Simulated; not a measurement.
# CaO (Lime, Fm-3m): energy less the reference against strain, fitted and tested on a withheld row

System: CaO (Lime, Fm-3m), 1 O and 1 Ca in the cell. From the study “CaO (Lime, Fm-3m): modes against biaxial strain in the (111) plane”.

Method: DFT LDA, scalar-relativistic, plane waves, PAW; PAW set soft_1. Settings shared by all rows: cutoff 420 eV, 8×8×8 k-mesh. The PAW files were made for PBE; the program adapts parts of them to the functional of the run, but their partial waves stay those of PBE, an approximation that was not tested in this session. Only the zone centre was solved, so an instability at another wavevector cannot show here.

Stress is positive in compression; energies are extrapolated to zero smearing, and E0 is that at rest; the axis is the normal of the plane; the edges not held and the atoms are relaxed in each cell.

Computed values, one withheld:

```tsv
strain (%)	energy less the reference (meV/atom)
-4	36.93
-3	20.41
-2	8.92
-1	2.22
0	0.00
1	2.16
2	?
3	18.23
4	31.72
```

What energy less the reference should the row at strain = 2 % hold? Fit a suitable law to the other rows.

**Law.** Counted from rest, the energy starts with the square of the strain, and a cubic term holds the first anharmonic part. In symbols, E = c2 x² + c3 x³, x in %, with energy less the reference in meV/atom.

**Fit.** Least squares on 7 rows gives c2 = 2.1458 and c3 = -0.04066.

```tsv
strain (%)	computed	fit	computed − fit
-4	36.93	36.935	-0.005
-3	20.41	20.410	0.000
-2	8.92	8.908	0.012
-1	2.22	2.186	0.034
1	2.16	2.105	0.055
3	18.23	18.214	0.016
4	31.72	31.731	-0.011
```

The cubic term is negative, so stretching costs less than compression of the same size.

**Prediction.** At strain = 2 % the law predicts 8.258 meV/atom. The computed value is 8.27 meV/atom, 0.012 above the prediction. The row lies between fitted rows, so this is an interpolation. The miss is smaller than the rms residual of the fit, 0.026.

Wall times in the study that this comes from, which may hold more runs than are used here (LDA, CaO, 2 atoms, k-mesh 8×8×8, cutoff 420 eV), all on 4 threads of Intel Xeon at 2.50GHz (Skylake/Cascade Lake), shared host:

| run | runs | wall time |
| --- | --- | --- |
| cell relaxation | 10 | 1.5 to 8.5 s each |
| DFPT phonons | 9 | 14 to 28 s each |

[Logs are printed without paths, hosts, clocks, repeated set-up lines and the standing remarks that a program may print on its own settings, such as how far it seeks lower states.]

[Hosts, paths, dates, database ids (printed as entryN), source tags and the programs' standing remarks are cut or masked in the printed files.]
